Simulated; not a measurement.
# The vacancy V_N (site 1) in Be3N2 (P6_3/mmc) at charge +3, part 2 of 2

One charge state (+3) of a vacancy in Be3N2 (P6_3/mmc), run in a cell of 120 host atoms with 1 N taken out.

Plane-wave PAW DFT, PBEsol; relaxation and single points of a defect supercell at fixed charge in a uniform background.

So far: The structure; Relaxation, PBEsol.

### Step 3. Single point

Level of this step: plane-wave PAW DFT, PBEsol; single point of a charged defect supercell on the structure relaxed with PBEsol.

The relaxed structure is kept and the sampling changed to a 2×2×2 shifted mesh. This run also reports how far each state near the gap is spread.

The sampling is now a 2×2×2 shifted mesh.

File qp3.point/input.yaml:

```yaml
crystal:
  checkpoint: "../qp3.relax.run"
  host: checkpoint
total_charge: 3
basis:
  ecutwfc: 420
  xc_grid: 2
hamiltonian:
  xc: pbesol
kpoints:
  mp_grid: { grid: [2, 2, 2], shift: [0.5, 0.5, 0.5] }
scf:
  occupations: { method: fermi_dirac, width: 0.01 }
  max_iter: 100
output:
  forces: true
  eigenvalues: true
  charged_corrections:
    epsilon: [4.54, 4.54, 5.47]
    static_epsilon: [11.71, 11.71, 32.82]
    defect_position: [0.5, 0.5, 0.5]
  eigenstates: { localisation: true }
  populations: true
  band_densities: [{ bands: [v1, v1] }, { bands: [c1, c1] }]
  write_density: true
  write_potential: true
  volumetric_format: npy
checkpoint:
  read: "../qp3.relax.run"
  write: "../qp3.point.run"
  compress: false
  write_wavefunctions: false
  write_every: 100000
```

Command:

```console
$ dft run input.yaml --threads 4 --pin off --max-ram 7536MiB --backend cpu --events-out ev --progress --plain --runs-dir out
```

Numbers of over 12 decimals in the logs are rounded to 6 here.

The program printed:

```text
[...]
crystal.checkpoint: the structure is that of <dir>, a `relax` run, at its step 7: its result, under pbesol at a charge of 3 e; 119 atoms read, 0 with a starting moment; crystal.structure_sha256 for this input is
[...]
Crystal: 119 atoms, lattice volume = 812.349 Å³
Basis set: ecut = 420 eV, 15933 PW (Γ), exchange–correlation on 144×144×144 points (8 copies of the dense FFT grid, shifted against one another)
Bands: 307, of which v1, the nominal top of the filled ones, is band 188 counted from 1 (187 counted from 0)
Symmetry: 1 space group operations
[...]
k-points: 4 of 8 (time reversal used)
[...]
SCF iter   6: F=-24450.799724 eV  HF=-24450.799724 eV  |F-HF|=6.37e-10  |Δ(HF+E_count)|=  1.82e-11  Δρ=4.21e-7  dr2=1.72e-9  ethr=4.12e-12  ⟨swp⟩=23.2  Hψ=9536  notcnv=0
SCF 1 converged in 6 iterations: F = -24450.799724 eV  dr2 = 1.72e-9
[...]
SCF converged after 6 iterations
Free energy (F): -24450.799724 eV
[...]
Internal energy: -24450.799724 eV  (E = F + TS)
E sigma→0 (E₀):  -24450.799724 eV
Fermi energy:    8.503609 eV
[...]
--- Forces (eV/Å), atoms counted from 1 ---
  atom   1  Be    -0.00201680    -0.00895128    -0.00292429
  atom   2  Be     0.00040383    -0.00738742    -0.00531563
  [... 3 atoms left out ...]
  atom   6  Be     0.00161565     0.00571951     0.01452006
  [... 16 atoms left out ...]
  atom  23  N     -0.00437795    -0.00176038    -0.00812210
  atom  24  N      0.00538400    -0.00069817    -0.00763967
  [... 17 atoms left out ...]
  atom  42  Be     0.00023772    -0.00797309    -0.00732726
  [... 27 atoms left out ...]
  atom  70  Be    -0.00216216    -0.00229132    -0.00926424
  [... 23 atoms left out ...]
  atom  94  Be     0.00269622     0.00572653     0.01037393
  atom  95  Be    -0.00433621     0.00435387     0.00477075
  [... 5 atoms left out ...]
  atom 101  Be     0.00150386    -0.00600528    -0.01323238
  [... 1 atom left out ...]
  atom 103  Be     0.00063900    -0.00222539    -0.00864833
  [... 2 atoms left out ...]
  atom 106  Be    -0.00355833    -0.00250600     0.00544628
  [... 13 atoms left out ...]
  max |Σ_I F_I| component: 5.58e-7 eV/Å
[...]
F Makov-Payne    = n/a  (the rows are of the electrons' constant alone; dft place-levels tells what screens the charge)
[...]
--- Band table (eV) ---
[...]
[... further k-points left out ...]
--- Löwdin populations: 119 sites ---
  site symbol       q [e]
     0     Be      0.5174
     1     Be      0.5168
  [... 3 atoms left out ...]
     5     Be      0.5267
  [... 16 atoms left out ...]
    22      N      6.7725
    23      N      6.7726
  [... 17 atoms left out ...]
    41     Be      0.5268
  [... 27 atoms left out ...]
    69     Be      0.5268
  [... 23 atoms left out ...]
    93     Be      0.5268
    94     Be      0.5267
  [... 5 atoms left out ...]
   100     Be      0.5267
  [... 1 atom left out ...]
   102     Be      0.5291
  [... 2 atoms left out ...]
   105     Be      0.5290
  [... 13 atoms left out ...]
  spilling = 0.048819 (of n_electrons = 376.000000)
--- Band densities, each state counted as filled ---
  window                                       electrons  max residual (eV)  cut levels
  bands: [v1, v1]                               2.000000             1.6e-9           0
  bands: [c1, c1]                               2.000000             1.2e-5           0
```

It took 2 min on 4 threads of Arm Neoverse V1, shared host; peak memory 4.6 GiB; 7.8 min of CPU time.

Reading the cycles: dr2 is the Hartree energy of the density residual (eV), the measure of convergence; HF is the Harris–Foulkes estimate of the energy, which meets the free energy F at convergence.

Under PBEsol at a 2×2×2 shifted mesh the largest force component on this structure is 0.03 eV/Å.

From eigenstates.tsv, first k-point; energies on the run's zero. The participation number counts the atoms that a state is spread over, of 119; bands count from 0.

```csv
spin,band,energy (eV),occupation,participation,largest share on,share
both,182,7.068,2.00,55.8,N26,0.03
both,183,7.167,2.00,49.1,N26,0.04
both,184,7.198,2.00,62.2,N59,0.03
both,185,7.240,2.00,56.1,N26,0.04
both,186,7.272,2.00,52.9,N88,0.03
both,187,7.542,2.00,58.2,N28,0.03
both,188,9.440,0.00,20.6,Be42,0.08
both,189,11.744,0.00,47.0,Be101,0.07
both,190,12.117,0.00,32.1,Be95,0.08
both,191,12.212,0.00,99.0,Be16,0.02
both,192,12.224,0.00,85.5,Be108,0.02
```

Under PBEsol at the first k-point of a 2×2×2 shifted mesh, the highest filled state is spread over 58 of 119 atoms, and the lowest empty one, 1.90 eV above it, is spread over 21 of 119 atoms.

Valence electrons by atom (Löwdin), nearest atoms first, with the excess over far atoms of the same element, which can also hold differences between inequivalent host sites (the log counts sites from 0):

```csv
atom,distance from the centre (Å),electrons,excess
Be6,2.17,0.527,0.010
Be70,2.17,0.527,0.010
Be42,2.17,0.527,0.010
Be95,2.17,0.527,0.010
Be94,2.17,0.527,0.010
Be101,2.17,0.527,0.010
Be103,2.48,0.529,0.012
Be106,2.49,0.529,0.012
```

Smooth density of the highest filled band in the ac plane at fractional y = 0.500, through the centre, with atoms of Be and N within 0.45 Å of it.

Ten steps, logarithmic in the rise over the least value, from '0' (-0.01 × 1e-2 Å⁻³) to '9' (3.36 × 1e-2 Å⁻³), each cell a mean:
```
6763111100136657530011101467
2332000000023213320000001233
0001000000000000000000000010
0133223210000001121121000000
1467666420011113454553100122
2579999620112214688885101133
2568788520011114577774101122
0244244310001002343343100011
0111012100000001221122100000
0011000000000000111111000111
2321001000000000112101000244
6642001001110000111100101357
5642001001110000011000101245
2321001101210000000000000111
0000001110111000000001100100
0000001221232100000012312321
1210002453554201100035646652
2321003688875312110147999864
2321002576765312110047879864
0110001342332100000024525542
0000000110000000000011101210
0211000000011101100000000111
3542000010134424320000102355
8863001110147878530011102579
```
Columns run along a (9.8 Å), rows up along c (9.7 Å). Atoms in or near the plane, at fractional coordinates: Be at (0.33, 0.08), Be at (0.16, 0.58), Be at (0.16, 0.92), Be at (0.30, 0.41), Be at (0.00, 0.24), Be at (0.00, 0.76), N at (0.00, 0.00), N at (0.00, 0.50), N at (0.33, 0.25), N at (0.17, 0.75), Be at (0.84, 0.08), Be at (0.70, 0.59), Be at (0.67, 0.92), Be at (0.84, 0.42) and more.

Smooth density of the lowest empty band in the ac plane at fractional y = 0.500, through the centre, with atoms of Be and N within 0.45 Å of it.

Values in Å⁻³, 13 rows by 16 columns, each cell a mean:
```
0.000 0.000 0.000 0.000 0.000 0.000 0.000 0.005 0.009 0.001 0.001 0.001 0.001 0.000 0.000 0.000
0.000 0.000 0.000 0.000 0.000 0.000 0.001 0.002 0.003 0.001 0.002 0.008 0.004 0.001 0.000 0.000
0.000 0.000 0.001 0.001 0.000 0.000 0.003 0.007 0.007 0.009 0.011 0.027 0.007 0.001 0.000 0.000
0.000 0.000 0.001 0.000 0.000 0.000 0.001 0.003 0.005 0.010 0.039 0.009 0.001 0.000 0.000 0.000
0.000 0.000 0.000 0.000 0.000 0.003 0.012 0.025 0.029 0.017 0.007 0.006 0.010 0.003 0.001 0.000
0.002 0.000 0.000 0.002 0.001 0.010 0.041 0.068 0.073 0.063 0.041 0.008 0.015 0.005 0.001 0.001
0.002 0.000 0.002 0.007 0.003 0.022 0.063 0.087 0.090 0.070 0.030 0.003 0.005 0.003 0.000 0.002
0.001 0.001 0.003 0.013 0.011 0.023 0.048 0.060 0.061 0.042 0.014 0.001 0.001 0.000 0.000 0.001
0.000 0.000 0.001 0.005 0.007 0.006 0.007 0.016 0.020 0.009 0.002 0.000 0.000 0.000 0.000 0.000
0.000 0.000 0.000 0.001 0.011 0.036 0.025 0.004 0.003 0.002 0.001 0.000 0.000 0.001 0.000 0.000
0.000 0.000 0.001 0.004 0.017 0.012 0.005 0.007 0.007 0.004 0.001 0.000 0.000 0.001 0.000 0.000
0.000 0.000 0.001 0.002 0.005 0.003 0.001 0.002 0.002 0.001 0.000 0.000 0.000 0.000 0.000 0.000
0.000 0.000 0.000 0.000 0.000 0.001 0.000 0.006 0.010 0.001 0.000 0.000 0.000 0.000 0.000 0.000
```
Columns run along a (9.8 Å), rows up along c (9.7 Å). Atoms in or near the plane, at fractional coordinates: Be at (0.33, 0.08), Be at (0.16, 0.58), Be at (0.16, 0.92), Be at (0.30, 0.41), Be at (0.00, 0.24), Be at (0.00, 0.76), N at (0.00, 0.00), N at (0.00, 0.50), N at (0.33, 0.25), N at (0.17, 0.75), Be at (0.84, 0.08), Be at (0.70, 0.59), Be at (0.67, 0.92), Be at (0.84, 0.42) and more.

Electrostatic potential energy in the ac plane at fractional y = 0.500, through the centre, with atoms of Be and N within 0.45 Å of it. With pseudopotentials it is smooth inside the atoms' cores, unlike the true potential.

Ten even steps from '0' (-47 eV) to '9' (12 eV), each cell a mean:
```
0476447899997204864478999972
7884015899999878851158999998
9986347999999999863368999999
8898778999999888987789999998
4687347999998546874479999985
1473005999996204740049999962
3585126999997435851169999974
7898778999999878987689999998
9987457999999999997447899999
9984115899999999984115899999
3685236899999999986336899985
0278778889999999998778888960
0489998656899999999998656862
7899997312689999999997402687
9999997413799999999998523799
8999999767899989999999867899
5799999863588657999999645886
1489999820166214899998201673
2489999830277324899998302673
6799999986788767999999867887
9999999875689999999999756899
9999999731379999999998412699
3699999741378536999998413685
0288888876785002888888767850
```
Columns run along a (9.8 Å; values clipped at the 3rd and 97th percentile), rows up along c (9.7 Å). Atoms in or near the plane, at fractional coordinates: Be at (0.33, 0.08), Be at (0.16, 0.58), Be at (0.16, 0.92), Be at (0.30, 0.41), Be at (0.00, 0.24), Be at (0.00, 0.76), N at (0.00, 0.00), N at (0.00, 0.50), N at (0.33, 0.25), N at (0.17, 0.75), Be at (0.84, 0.08), Be at (0.70, 0.59), Be at (0.67, 0.92), Be at (0.84, 0.42) and more.

From the caveats of place-levels on the PBEsol run of this state at a 2×2×2 shifted mesh, each cut to its opening words:

- charge +3: it parts from the run at its places by a charge that spreads by about 1.9 Å along one vector (1.5 Å or more is wide), by its potential at epsilon [4.54, 4.54, [...]
- charge +3: its alignment with the host at atomic sites is doubtful: the mean over the far sites moves by +0.0844 eV from their farther parts to their nearer, more than [...]

### Step 4. Outcome

```yaml
charge: +3
total_moment: none, the run has no spin polarisation
energy_gained_in_the_first_finished_relaxation_of_this_state_as_set_up: 5.32 eV, from the randomly displaced start
largest_displacement_from_the_ideal_sites: 0.37 Å
atoms_nearest_to_the_centre: Be 2.17, Be 2.17, Be 2.17, Be 2.17, Be 2.17, Be 2.17 Å
highest_filled_state_at_the_first_k_point: spread over 58 of 119 atoms
lowest_empty_state_at_the_first_k_point: 1.90 eV above it, spread over 21 of 119 atoms
```

In words: At charge +3 the cell relaxes by 5.32 eV from its start (a figure that depends in part on that start) in its first finished relaxation; after the last one (PBEsol) atoms stand up to 0.37 Å from the ideal sites; at the first k-point the highest filled state is spread over 58 of 119 atoms and the lowest empty one lies 1.90 eV above it. place-levels (PBEsol) holds charge +3 at 0 μB, and puts (+3/+2) at 0.46 eV (no change of the lowest state) above the valence top, with a gap of 3.25 eV. The energy fell by 5.318 eV from the randomly displaced start; against the sites as typed, Be95 ends farthest off, by 0.37 Å, once the mean shift is taken out. Against a neutral run at the same places, place-levels reads the difference in charge as wide (1.86 Å where it is widest against the cell, wide from 1.47 Å); the carrier so read can be that of either run. Keep in mind: PBEsol makes the gap too small and tends to spread out bound carriers.

[Logs are printed without paths, hosts, clocks, repeated set-up lines and the standing remarks that a program may print on its own settings, such as how far it seeks lower states.]

[Hosts, paths, dates, database ids (printed as entryN), source tags and the programs' standing remarks are cut or masked in the printed files.]

[A defect's name tells the site on which it was built; relaxed atoms can leave that site.]

[For some hosts the program warned that the k-mesh of the response run may be too coarse for force constants and the static dielectric constant; such warnings are not shown here.]
